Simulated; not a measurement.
## Monolayer GdBr: surface electronic structure

Wanted: the bands by layer, the work function or ionisation potential, and valence spectra of monolayer GdBr.

Main program and level: unnamed code; DFT, PBEsol+U, plane-wave PAW, default files, scalar-relativistic, in the first sound run; inputs show where later runs differ.

Most raw output is cut from this account.

In doubt: too few empty bands were carried, so the values of those runs are not to be relied on.

### Step 1. The structure

Symmetry: P-3m1, No. 164, trigonal system. The conventional cell has a = 3.864 Å, b = 3.864 Å, c = 10.073 Å, α = 90.00°, β = 90.00°, γ = 120.00°. Gd has 3 Br at 2.95 Å nearest. Nearest to Br lie 3 Gd at 2.95 Å. Farther neighbours and most contacts between anions are not listed.

### Step 2. The crystal that the slab is cut from

The crystal itself, as given and without relaxation, is the reference for what the surface changes.

Input file input.yaml:

```yaml
crystal:
  lattice:
    - [3.8642057013, 0.0, 0.0]
    - [-1.9321028506, 3.3465003027, 0.0]
    - [0.0, 0.0, 10.07333812]
  atoms:
    - { symbol: Gd, position: [0.3333333333, 0.6666666667, 0.14058957], spin: 7.0 }
    - { symbol: Gd, position: [0.6666666667, 0.3333333333, 0.85941043], spin: 7.0 }
    - { symbol: Br, position: [0.3333333333, 0.6666666667, 0.66813488] }
    - { symbol: Br, position: [0.6666666667, 0.3333333333, 0.33186512] }
magnetization:
  spin_polarized: true
kpoints:
  mp_grid: { grid: [6, 6, 4] }
scf:
  occupations: { method: fermi_dirac, width: 0.05 }
  n_extra_bands: 4
hamiltonian:
  xc: pbesol
  pseudopotentials: { kind: paw }
  hubbard: [{ species: Gd, l: f, u_eff: 6 }]
output:
  forces: true
  stress: true
```

The run is started by

```bash
dft run input.yaml --threads 4 --pin off --max-ram 8192MiB --backend cpu --events-out ev --progress --plain --runs-dir out
```

Run time: 0.65 s. Hardware: 4 threads of Arm Neoverse V2, shared host; peak memory 0.088 GiB.

The run ended with an error.

The program's message: “Error: inconsistent input (scf.n_extra_bands): n_bands = 29 cannot host the net starting moment |Σ_I m_I| = 14.0000 μB: with N_el = 50 the majority spin channel must hold (N_el + |M|)/2 = 32.0000 elec …”

### Step 3. Relaxing the atoms

System of this step: GdBr. The cell holds 4 atoms: 2 Br and 2 Gd. Its edges and angles: a = 3.864 Å, b = 3.864 Å, c = 21.686 Å, α = 90.0°, β = 90.0°, γ = 120.0°. It derives from GdBr. How the cell was made: sheets cut from a layered crystal; 1 sheet. Regions: L1, 1 atom (1 Br); L2, 1 atom (1 Gd); L3, 1 atom (1 Gd); rest, 1 atom (1 Br). Vacuum lies along c.

Levels and vacuum steps follow bond lengths, so the atoms are relaxed first. A dispersion term is on.

Input file input.yaml:

```yaml
crystal:
  lattice:
    - [3.864205701, 0.0, 0.0]
    - [-1.932102851, 3.346500303, 0.0]
    - [0.0, 0.0, 21.685979128]
  atoms:
    - { symbol: Br, position: [0.666666667, 0.333333333, 0.654154421] }
    - { symbol: Gd, position: [0.333333333, 0.666666667, 0.565305157], spin: 7.0 }
    - { symbol: Gd, position: [0.666666667, 0.333333333, 0.434694843], spin: 7.0 }
    - { symbol: Br, position: [0.333333333, 0.666666667, 0.345845579] }
magnetization:
  spin_polarized: true
kpoints:
  mp_grid: { grid: [12, 12, 1] }
scf:
  occupations: { method: fermi_dirac, width: 0.05 }
  n_extra_bands: 8
hamiltonian:
  xc: pbesol
  pseudopotentials: { kind: paw }
  dispersion: d3bj
  hubbard: [{ species: Gd, l: f, u_eff: 6 }]
output:
  forces: true
  write_potential: true
  volumetric_format: []
relax:
  f_tol: 0.03
  max_steps: 45
  cell: { fix: [c, alpha, beta] }
```

Wall time 41 s (4 threads); peak memory 0.92 GiB.

The steps of the relaxation:

```csv
step,energy less that of the first step (eV),largest force component (eV/Å),pressure (GPa),volume (Å³)
1,0.0000,0.1959,-1.21,280.43
2,-0.0758,0.3984,0.39,258.20
3,-0.1004,0.0957,0.03,257.44
4,-0.1019,0.0083,-0.03,259.00
5*,-0.1004,0.0083,-0.03,259.00
5*,-0.1004,0.0083,-0.03,259.00
```

Relaxation steps marked * repeat the geometry before them on a plane-wave basis chosen anew for their cell, so energy and pressure can jump there.

The run keeps the 12 symmetry operations that it works with, so distortions that break them were not tested.

```csv
cell as run,before,after,change
a (Å),3.864,3.714,-3.9 %
b (Å),3.864,3.714,-3.9 %
```

The atoms that moved most (Å, along periodic axes as changes of fractional coordinates times the final cell, across vacuum about the mean position):

```csv
atom,dx,dy,dz,length
Br1,0.000,0.000,0.024,0.024
Br4,0.000,0.000,-0.024,0.024
Gd2,0.000,0.000,-0.007,0.007
Gd3,0.000,0.000,0.007,0.007
```

The relaxed structure:

```xyz
4
Lattice="3.7136 0.0000 0.0000 -1.8568 3.2161 0.0000 0.0000 0.0000 21.6860" Properties=species:S:1:pos:R:3
Br    1.8568    1.0720   14.2097
Gd    0.0000    2.1441   12.2526
Gd    1.8568    1.0720    9.4333
Br    0.0000    2.1441    7.4763
```

Numbers from this step:

```
free energy               : -23934.5633 eV
energy at zero smearing   : -23934.5558 eV
smearing term TS          : 0.01492 eV
Fermi energy              : 1.973 eV
magnetization             : 15.64 μB
absolute magnetization    : 15.73 μB
site moments              : -0.01112, 7.287, 7.287, -0.01112 μB
symmetry operations       : 12
pressure                  : -0.03122 GPa
work function, upper face : 4.404 eV
work function, lower face : 4.404 eV
```

The relaxation ends with a largest force component of 0.0083 eV/Å.

### Step 4. Layer-resolved bands, DOS and potential

The main run: bands along the zone's path, the projected DOS and the planar potential.

Input file input.yaml:

```yaml
crystal:
  lattice:
    - [3.7136286707, 3.0e-10, 0.0]
    - [-1.8568143356, 3.2160967689, 0.0]
    - [0.0, 0.0, 21.685979128]
  atoms:
    - { symbol: Br, position: [0.6666666667, 0.3333333333, 0.6552486163] }
    - { symbol: Gd, position: [0.3333333333, 0.6666666667, 0.5650025549], spin: 7.0 }
    - { symbol: Gd, position: [0.6666666667, 0.3333333333, 0.4349974451], spin: 7.0 }
    - { symbol: Br, position: [0.3333333333, 0.6666666667, 0.3447513837] }
magnetization:
  spin_polarized: true
kpoints:
  mp_grid: { grid: [12, 12, 1] }
scf:
  occupations: { method: fermi_dirac, width: 0.05 }
  n_extra_bands: 8
hamiltonian:
  xc: pbesol
  pseudopotentials: { kind: paw }
  hubbard: [{ species: Gd, l: f, u_eff: 6 }]
output:
  forces: true
  write_potential: true
  volumetric_format: []
  efg: { contact_densities: true }
  dos:
    projected: true
    de: 0.05
    e_range: [-30, 12]
    method: { smearing: { sigma: 0.15, scheme: gaussian } }
  eigenstates:
    kpoints:
      - [0.33333333, 0.33333333, 0.0]
      - [0.31666667, 0.31666667, 0.0]
      - [0.3, 0.3, 0.0]
      - [0.28333333, 0.28333333, 0.0]
      - [0.26666667, 0.26666667, 0.0]
      - [0.25, 0.25, 0.0]
      # [... 40 more points ...]
      - [0.36666667, 0.26666667, 0.0]
      - [0.35, 0.3, 0.0]
    e_range: [-8.0, 4.0]
    unfold:
      supercell_matrix: [[1, 0, 0], [0, 1, 0], [0, 0, 1]]
      layers:
        axis: 3
        edges: [0.161395, 0.422923, 0.577077, 0.577538, 0.838605]
```

It took 18 s on 4 threads; peak memory 1.1 GiB; 65 s of CPU time.

This step gave:

```
free energy                                    : -23933.4466 eV
energy at zero smearing                        : -23933.4392 eV
zero of energy                                 : Fermi level
share of occupied states in no projected shell : 0.0038 of the occupied states in the window
DOS at the Fermi level                         : 1.755 states/eV/cell
```

A(k,E), total, spin up over k along the path and E. Zero: Fermi level.

Ten even steps from '0' (0.0 eV⁻¹) to '9' (9.8 eV⁻¹), each cell a mean:
```
013200000022222100002234552000
000121000000000000001221100000
000001221000000001221000000000
000000001222122221000000000000
000000000001110000000000000000
000000000000000000000000000000
000000000247984310000000000000
000000035454135345531000000000
000002530320001300024455410000
000023102200000230000000142000
444530023000000022000000015544
247655440000000003444555555652
630014742100000023731000000026
554452013222222232132000000145
001100000222122200003422234410
000000000001110000000133320000
000000000000000000000000000000
000000000000000000000000000000
000000000000000000000000000000
000000000000000000000000000000
000000000000000000000000000000
000000000000000000000000000000
```
Columns: k along the path (Å⁻¹) from 0 to 2.67; rows upwards: E (eV) from -7.7 to -1.11.

A(k,E), total, spin dn over k along the path and E. Zero: Fermi level.

Values in eV⁻¹, 12 rows by 16 columns, each cell a mean:
```
0.0 0.0 0.1 0.2 1.3 1.6 1.5 1.6 1.6 0.8 0.1 0.1 0.1 0.1 0.0 0.0
0.0 0.0 0.0 0.1 0.1 0.1 0.3 0.2 0.1 0.1 0.1 0.0 0.0 0.0 0.0 0.0
0.0 0.0 0.0 0.1 0.1 0.2 0.2 0.2 0.1 0.1 0.1 0.1 0.1 0.0 0.0 0.0
0.1 0.1 0.1 0.2 1.6 3.9 6.3 5.3 2.9 1.3 0.3 0.2 0.2 0.1 0.1 0.1
0.1 0.2 0.9 3.0 2.6 2.7 0.5 1.6 2.7 2.2 3.1 3.2 3.3 2.1 0.2 0.1
3.6 5.3 4.8 1.3 2.8 0.2 0.1 0.1 1.6 2.0 0.8 2.1 2.6 4.1 5.5 3.6
4.1 1.9 2.5 5.7 3.0 1.5 0.9 1.1 2.3 4.8 4.3 1.5 1.0 0.7 1.3 4.2
2.8 3.0 2.2 0.3 0.5 1.9 2.5 2.3 1.1 0.3 2.0 2.7 1.7 2.4 3.3 2.7
0.1 0.1 0.1 0.1 0.1 0.1 0.1 0.1 0.1 0.1 0.1 0.5 1.6 1.0 0.2 0.1
0.0 0.0 0.0 0.0 0.0 0.0 0.0 0.0 0.0 0.0 0.0 0.1 0.1 0.1 0.0 0.0
0.0 0.0 0.0 0.0 0.0 0.0 0.0 0.0 0.0 0.0 0.0 0.0 0.0 0.0 0.0 0.0
0.0 0.0 0.0 0.0 0.0 0.0 0.0 0.0 0.0 0.0 0.0 0.0 0.0 0.0 0.0 0.0
```
Columns: k along the path (Å⁻¹) from 0 to 2.67; rows upwards: E (eV) from -7.7 to -1.11.

A(k,E), top over k along the path and E. Zero: Fermi level.

Ten even steps from '0' (0.0 eV⁻¹) to '9' (9.4 eV⁻¹), each cell a mean:
```
000000000000000000000000000000
000000000000000000000000000000
000000000000000000000000000000
000000000000000000000000000000
000000000000000000000000000000
000000000000000000000000000000
000000000248985320000000000000
000000034453135345532100000000
000002420320001300024455510000
000133003200000130000000143000
556741032000000023001122235755
255334640000000003544333322452
620014433211111233431000000026
454441001122222211023100001344
000000000011011100002433344200
000000000000000000000012210000
000000000000000000000000000000
000000000000000000000000000000
000000000000000000000000000000
000000000000000000000000000000
000000000000000000000000000000
000000000000000000000000000000
```
Columns: k along the path (Å⁻¹) from 0 to 2.67; rows upwards: E (eV) from -7.7 to -1.11.

A(k,E), middle over k along the path and E. Zero: Fermi level.

Ten even steps from '0' (0.00 eV⁻¹) to '9' (3.67 eV⁻¹), each cell a mean:
```
126400015664546654114568994111
000353000024543100002542100000
000003442000000012453000000000
000000012443234442100000000000
000000000001210000000000000000
000000000000000000000000000000
000000000012221000000000000000
000000001111011001100000000000
000000100100000100000011100000
000011001000000010000000010000
222210011000000001000011112222
011112220000000001222222211110
100001222110000122310000000001
111110002222222221010000000011
000000000122112200000100011000
000000000001110000000000000000
000000000000000000000000000000
000000000000000000000000000000
000000000000000000000000000000
000000000000000000000000000000
000000000000000000000000000000
000000000000000000000000000000
```
Columns: k along the path (Å⁻¹) from 0 to 2.67; rows upwards: E (eV) from -7.7 to -1.11.

Peaks of A(k,E) at the labelled points: for each region the eleven nearest the zero at most, each over 6 % of that point's highest, and the highest may be left out; weight and spread sum the levels within three half widths or 0.3 eV, so near peaks share levels. Peaks of the spectral function:

```csv
point,weight on,E (eV),A (1/eV),weight near the peak,rms spread of levels (eV)
K,total,-4.74,15.41,6,0.11
K,total,-4.36,14.27,4,0.07
K,total,-4.24,14.27,4,0.07
K,top,-4.74,7.428,2.886,0.111
K,top,-4.36,6.483,1.834,0.07
K,top,-4.24,6.612,1.834,0.07
Γ,total,-2.28,6.612,1,0
Γ,total,-1.52,6.466,1,0
Γ,total,-1.2,6.406,1,0
Γ,top,-5.66,2.164,0.333,0
Γ,top,-5.24,5.102,1.248,0.129
Γ,top,-4.98,3.013,1.248,0.129
Γ,top,-3.06,20.58,3.801,0.022
Γ,top,-2.28,1.413,0.206,0
Γ,top,-1.2,1.369,0.214,0
Γ,middle,-2.28,3.78,0.588,0
Γ,middle,-1.52,4.326,0.678,0
Γ,middle,-1.2,3.648,0.569,0
M,total,-3.6,19.71,4,0.033
M,total,-1.36,7.411,2,0.063
M,total,-1.24,7.506,3,0.173
M,top,-3.6,9.501,1.925,0.033
M,top,-1.36,1.288,0.345,0.063
M,top,-1.24,1.278,0.458,0.161
M,middle,-1.36,4.809,1.304,0.063
M,middle,-1.24,4.927,2.075,0.176
```

The DOS has structure finer than the step of the table below, so its rows give means over 1 eV, whole bins alone (the curve runs from -25.4 to -1.38 eV). Peaks (eV: height): total -23.1: 12.2, -20.7: 10.3, -15.9: 10.2, -8.5: 48.7; Gd 4f -8.5: 48.6; Br 4p -5.2: 4.17, -4.5: 7.39, -3.7: 4.12; Gd 5d -15.9: 0.777, -5.3: 0.603, -4.5: 1.05, -3.7: 0.525; Gd 6s -21.0: 0.0632, -16.1: 0.404, -5.1: 0.401, -1.9: 0.359.

* holds the states left over by the projection beside any projected weight of its own. Table of DOS by E, zero at the Fermi level; means over each step; 7 of 8 lines; values in states/eV/cell:

```csv
E (eV),total,Gd 4f,Br 4p,Gd 5d,Gd 6s,Gd 6p*,Br 4s
-24,0.396,0,0.00264,0.00389,0.00221,0,0.00229
-23,5.60,4.4e-4,0.0245,0.0372,0.0201,0,0.0143
-22,2.8e-4,0,0,2.3e-6,1.0e-6,0,0
-21,5.24,3.0e-4,0.0355,0.0501,0.0304,0,0.0430
-20,0.763,0,0.00315,0.00341,0.00121,0,0.00112
-19,0,0,0,0,0,0,0
-18,0,0,0,0,0,0,0
-17,0.00178,0,0,3.8e-5,2.3e-4,3.0e-5,0.00147
-16,3.99,0.00609,0.00705,0.274,0.172,0.0903,3.44
-15,0.0117,0,8.5e-6,9.7e-4,1.1e-4,2.8e-4,0.0103
-14,0,0,0,0,0,0,0
-13,0,0,0,0,0,0,0
-12,0,0,0,0,0,0,0
-11,0,0,0,0,0,0,0
-10,0,0,0,0,0,0,0
-9,6.50,6.48,0.00973,0.00208,6.4e-4,0.00135,0.00208
-8,7.50,7.48,0.00998,0.00227,6.5e-4,0.00150,0.00238
-7,0,0,0,0,0,0,0
-6,0.490,0.00130,0.382,0.0619,0.0373,0.00540,0.00233
-5,5.05,0.0163,4.03,0.574,0.316,0.0648,0.0549
-4,5.00,0.0178,4.21,0.566,0.105,0.0562,0.0441
-3,1.46,0.00776,1.28,0.158,0.00671,0.00964,0.00102
-2,0.592,4.0e-4,0.165,0.176,0.214,0.0313,0.00572
```

Simulated valence spectra by photon energy, shown to 13 eV, since a deeper line would dwarf them at some energies; the 100 % can be that line's tail at the edge; this run's widths, added to any smearing of the DOS itself: Gaussian 0.35 eV, Lorentzian 0.1 eV. Table of intensity by binding energy, zero at the Fermi level; values in % of the maximum within 13 eV:

```csv
binding energy (eV),21.2 eV,40.8 eV,1486.7 eV,5414.7 eV,9251.7 eV
-1.0,0.256,0.313,0.0522,0.252,0.403
-0.5,0.549,0.683,0.106,0.536,0.832
0.0,6.26,8.02,1.16,6.13,9.13
0.5,14.4,18.3,2.64,14.5,22.3
1.0,19.3,24.0,3.44,19.2,30.4
1.5,8.17,9.73,1.43,8.65,15.2
2.0,5.61,6.11,0.885,5.65,10.7
2.5,2.32,2.41,0.332,1.77,2.97
3.0,18.5,18.4,2.23,11.0,16.4
3.5,58.0,57.6,6.93,34.5,51.2
4.0,57.8,57.6,7.00,35.5,54.0
4.5,98.2,98.2,12.1,63.0,98.5
5.0,62.8,62.9,7.79,40.8,64.6
5.5,41.0,41.0,5.09,26.2,40.9
6.0,4.26,4.41,0.673,2.92,4.48
6.5,0.988,1.22,0.361,0.922,1.30
7.0,0.562,0.969,0.504,0.844,1.02
7.5,0.420,1.39,1.11,1.36,1.31
8.0,0.932,9.98,10.2,10.4,7.98
8.5,6.75,92.8,97.2,97.2,72.3
9.0,0.715,8.16,8.40,8.56,6.58
9.5,0.186,1.11,1.03,1.19,1.13
10.0,0.126,0.535,0.441,0.609,0.708
10.5,0.0976,0.345,0.253,0.429,0.596
11.0,0.0798,0.258,0.169,0.360,0.575
11.5,-,0.212,0.125,0.338,0.602
12.0,-,0.187,0.100,0.345,0.668
12.5,-,0.176,0.0864,0.378,0.781
```

Maxima picked by a test of local sharpness, so broad peaks and shoulders can be missing; peaks within 0.45 eV of a curve's cut are left out. Valence peaks, by row:

```csv
photon energy (eV),binding energy (eV),height (% of the maximum within 13 eV),main shell,its share (%)
21.2,8.5,6.936,Gd 4f,88.21
21.2,5.15,63.02,Br 4p,94.29
21.2,4.45,100,Br 4p,94.42
21.2,3.65,61.11,Br 4p,94.84
21.2,0.85,20.57,Gd 5d,72.9
40.8,23.15,164.1,Gd 5p,99.26
40.8,20.7,146.9,Gd 5p,98.93
40.8,15.9,35.29,Br 4s,86.97
40.8,8.5,95.47,Gd 4f,99.06
40.8,4.45,100,Br 4p,91.73
40.8,3.65,60.71,Br 4p,92.73
40.8,0.85,25.82,Gd 5d,78.23
1487,23.15,30.38,Gd 5p,99.27
1487,20.7,27.24,Gd 5p,98.8
1487,15.9,17.42,Br 4s,95.5
1487,8.5,100,Gd 4f,99.87
1487,4.45,12.29,Br 4p,86.88
1487,3.65,7.31,Br 4p,89.64
5415,23.15,409.8,Gd 5p,99.59
5415,20.7,367,Gd 5p,99.25
5415,15.9,203.7,Br 4s,97.52
5415,8.5,100,Gd 4f,99.1
5415,4.45,64.05,Br 4p,83.04
5415,3.65,36.47,Br 4p,89.51
5415,0.85,20.39,Gd 5d,70.23
9252,23.15,922.6,Gd 5p,99.63
9252,20.7,826.2,Gd 5p,99.28
9252,15.9,498.6,Br 4s,98.11
9252,8.5,74.35,Gd 4f,97.68
9252,4.45,100,Br 4p,78.9
9252,3.65,54.38,Br 4p,89.05
9252,0.9,31.8,Gd 5d,58.92
```

The planar mean, electrostatic potential oscillates, so the rows of the table below give means over windows of 1 Å about each position, cut where the curve ends. Its maxima inside the range that stand out by 2 % of the span (Å: eV): 8.4: -2.81, 10.8: 0.740, 13.3: -2.81. Its minima: 7.5: -10.6, 9.4: -12.5, 12.3: -12.5, 14.2: -10.6.

From the Fermi level. Table of planar mean, electrostatic potential by z; means over each step:

```csv
z (Å),"planar mean, electrostatic potential (eV)"
0,4.40
1,4.40
2,4.40
3,4.40
4,4.40
5,4.38
6,3.79
7,-4.76
8,-6.44
9,-9.20
10,-7.09
11,-0.628
12,-10.1
13,-6.41
14,-8.44
15,-0.747
16,4.17
17,4.39
18,4.40
19,4.40
20,4.40
21,4.40
```

Shapes are the site's partial DOS without matrix elements, which overweights lines from ligand s bands. Table of intensity by emission energy less the core level's binding energy, zero at the Fermi level; read off at these points; values in % of the unpolarised maximum:

```csv
emission energy less the core level's binding energy (eV),Br K-beta valence,"Br K-beta valence, E along x","Br K-beta valence, E along y","Br K-beta valence, E along z",Br L3-N1
-25.0,0.641,0.615,0.615,0.693,0.502
-24.0,0.847,0.796,0.796,0.950,0.813
-23.0,1.03,0.970,0.970,1.15,1.20
-22.0,1.10,1.04,1.04,1.23,1.37
-21.0,1.28,1.21,1.21,1.42,2.60
-20.0,1.23,1.20,1.20,1.29,2.53
-19.0,1.15,1.14,1.14,1.18,3.73
-18.0,1.22,1.22,1.22,1.23,7.87
-17.0,1.39,1.40,1.40,1.38,26.5
-16.0,1.63,1.65,1.65,1.60,98.4
-15.0,1.89,1.89,1.89,1.87,34.2
-14.0,2.24,2.24,2.24,2.25,9.13
-13.0,2.76,2.75,2.75,2.78,4.03
-12.0,3.51,3.50,3.50,3.54,2.26
-11.0,4.64,4.62,4.62,4.68,1.46
-10.0,6.43,6.40,6.40,6.49,1.04
-9.0,9.50,9.46,9.46,9.58,0.865
-8.0,15.1,15.1,15.1,15.1,0.737
-7.0,27.1,27.2,27.2,26.8,0.653
-6.0,54.4,54.1,54.1,54.8,0.979
-5.0,91.3,85.6,85.6,103,2.38
-4.6,99.0,92.2,92.2,112,2.80
-4.4,99.9,94.1,94.1,112,2.72
-4.2,98.9,95.0,95.0,107,2.44
-4.0,96.1,94.8,94.8,98.7,2.03
-3.0,64.9,71.1,71.1,52.4,0.749
-2.0,36.0,38.6,38.6,30.8,0.655
-1.0,22.2,22.3,22.3,21.9,0.781
0.0,13.9,13.6,13.6,14.4,0.502
1.0,8.62,8.50,8.50,8.78,0.235
```

Window up to -1.4 eV. Shell moments, by row:

```csv
element,shell,occupied states an atom,centre of occupied part (eV),rms width of occupied part (eV),centre up to the window's top (eV),rms width up to the window's top (eV)
Br,4s,1.821,-15.58,2.403,-15.65,2.166
Br,4p,5.26,-4.346,1.734,-4.459,1.638
Gd,6s,0.6594,-5.289,5.872,-6.855,6.082
Gd,5p,5.859,-21.98,1.23,-21.98,1.23
Gd,6p*,0.2023,-5.557,5.825,-7.864,5.78
Gd,5d,2.183,-3.341,4.687,-6.285,5.444
Gd,4f,7.014,-8.473,0.3857,-8.478,0.3263
```

The spectra weight each projected shell by its atomic cross section (Dirac–Hartree–Slater) and angular factor, for linear light with the analyser at 0° from the polarisation. Broadening, on top of any smearing of the DOS itself: a Gaussian of 0.35 eV and a Lorentzian of 0.1 eV plus 0 times the binding energy (full widths), Fermi edge at 300 K. Each atom is damped by exp[−depth/(λ cos θ)], θ = 75° from the normal, λ from the universal curve. Curves are cut 10 eV under the photon energy, above any shell that the free atom's threshold puts out of reach, or at the lower edge of the window: 11.2 eV at 21.2 eV, 25.4 eV at 40.8 eV, 25.4 eV at 1486.7 eV, 25.4 eV at 5414.7 eV and 25.4 eV at 9251.7 eV. A star in tables and legends marks shells that hold the states left over by the projection (0.4 % of the filled ones), a stand-in for orbitals that the files don't project on. Dipole terms alone, which is rough above 3 keV; no background, satellites or final-state effects.

Share of each shell in the spectrum's area (%), by photon energy:

```csv
shell,21.2 eV,40.8 eV,1486.7 eV,5414.7 eV,9251.7 eV
Br 4s,0.0,4.0,8.2,14.8,17.5
Br 4p,84.7,32.7,14.3,10.8,7.7
Gd 5p,0.0,44.9,31.3,64.0,69.2
Gd 5d,13.5,7.8,4.2,3.2,2.0
Gd 4f,1.7,10.4,41.6,6.2,2.2
```

Cross sections used, in Mb an electron:

```csv
shell,21.2 eV,40.8 eV,1486.7 eV,5414.7 eV,9251.7 eV
Br 4s,-,0.062,0.0013,9.5e-5,2.9e-5
Br 4p,3.2,0.20,8.7e-4,3.2e-5,6.5e-6
Gd 5p,-,1.1,0.0019,1.5e-4,4.3e-5
Gd 5d,3.8,0.69,7.8e-4,2.5e-5,4.3e-6
Gd 4f,0.093,0.31,0.0028,1.9e-5,1.8e-6
```

(Part 1 of 2 ends here.)

[Logs are printed without paths, hosts, clocks, repeated set-up lines and the standing remarks that a program may print on its own settings, such as how far it seeks lower states.]

[Hosts, paths, dates, database ids (printed as entryN), source tags and the programs' standing remarks are cut or masked in the printed files.]

[Maps of the electrostatic potential energy from the program leave out the sawtooth potential of an applied field or a dipole correction, so their vacuum need not be flat; work functions include it.]
